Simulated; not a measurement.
System: Ba2Fe2Se2OF2, space group I4/mmm.

The structure is tetragonal, space group I4/mmm (No. 139). The conventional cell has a = 4.195 Å, b = 4.195 Å, c = 19.522 Å, α = 90.00°, β = 90.00°, γ = 90.00°. Nearest to Ba lie 4 F at 2.62 Å and 1 O at 3.31 Å and 4 Se at 3.35 Å. Nearest to Fe lie 2 O at 2.10 Å and 4 Se at 2.73 Å. Nearest to Se lie 4 Fe at 2.73 Å and 4 Ba at 3.35 Å. Nearest to O lie 4 Fe at 2.10 Å and 2 Ba at 3.31 Å. F has 4 Ba at 2.62 Å nearest. Farther neighbours and most contacts between anions are not listed.

```xyz
9
Lattice="-2.0973 2.0973 9.7610 2.0973 -2.0973 9.7610 2.0973 2.0973 -9.7610" Properties=species:S:1:pos:R:3 pbc="T T T"
Ba    0.0000    0.0000   13.0685
Ba    0.0000    0.0000    6.4535
Fe    2.0973    0.0000    0.0000
Fe    0.0000    2.0973    0.0000
Se    0.0000    0.0000    1.7535
Se    0.0000    0.0000   17.7685
O     0.0000    0.0000    9.7610
F     2.0973    0.0000    4.8805
F     0.0000    2.0973    4.8805
```

Method: PBE with U = 4.5 eV on Fe d; plane-wave spin-polarised DFT, collinear, PAW, self-consistent single point; PAW set soft_1. Run with cutoff 420 eV, 8×8×8 k-mesh, Fermi-Dirac occupations, smearing width 0.05 eV, initial order ferro ++, supercell matrix ([1, 0, 0], [0, 1, 0], [0, 0, 1]), start orbitals atoms, PAW set soft 1, starting moments 0 0 4 4 0 0 0 0 0 μB. The run is spin-polarised. Functional: PBE with U = 4.5 eV on Fe d. The cell is a database entry; whether it is the phase that this substance takes at low temperature was not checked, so the results belong to this structure alone.

In doubt: warnings of the run leave room for a lower electronic state, so energies may not be the lowest and differences between runs may mislead.

**Question.** Give the site moment at this level of theory.

The site moments add up to 7.14 μB, near the cell's 8.00 μB; the rest lies between the atoms. Symmetry leaves 5 kinds of site among the 9 atoms, and equivalent atoms carry values of equal size. Of the site moment by atom, the largest in size is 3.37 μB, on Fe3.

Site moment by atom:

| atom | site moment (μB) |
| --- | --- |
| Ba1 | 0.01 |
| Ba2 | 0.01 |
| Fe3 | 3.37 |
| Fe4 | 3.37 |
| Se5 | 0.10 |
| Se6 | 0.10 |
| O7 | 0.19 |
| F8 | 0.00 |
| F9 | 0.00 |

Run time: 2.3 min on 4 threads of Arm Neoverse V2, shared host (SCF, PBE+U, spin-polarised, Ba2Fe2Se2OF2, 9 atoms, k-mesh 8×8×8, cutoff 420 eV).

[Logs and program files are shortened in this print: banners, set-up blocks, solver, clock and traceback lines can be left out without a mark of their own.]

[Logs are printed without paths, hosts, clocks, repeated set-up lines and the standing remarks that a program may print on its own settings, such as how far it seeks lower states.]

[Hosts, paths, dates, database ids (printed as entryN), source tags and the programs' standing remarks are cut or masked in the printed files.]

[Where a cell is said to come from a database of computed structures, the database is the Materials Project.]
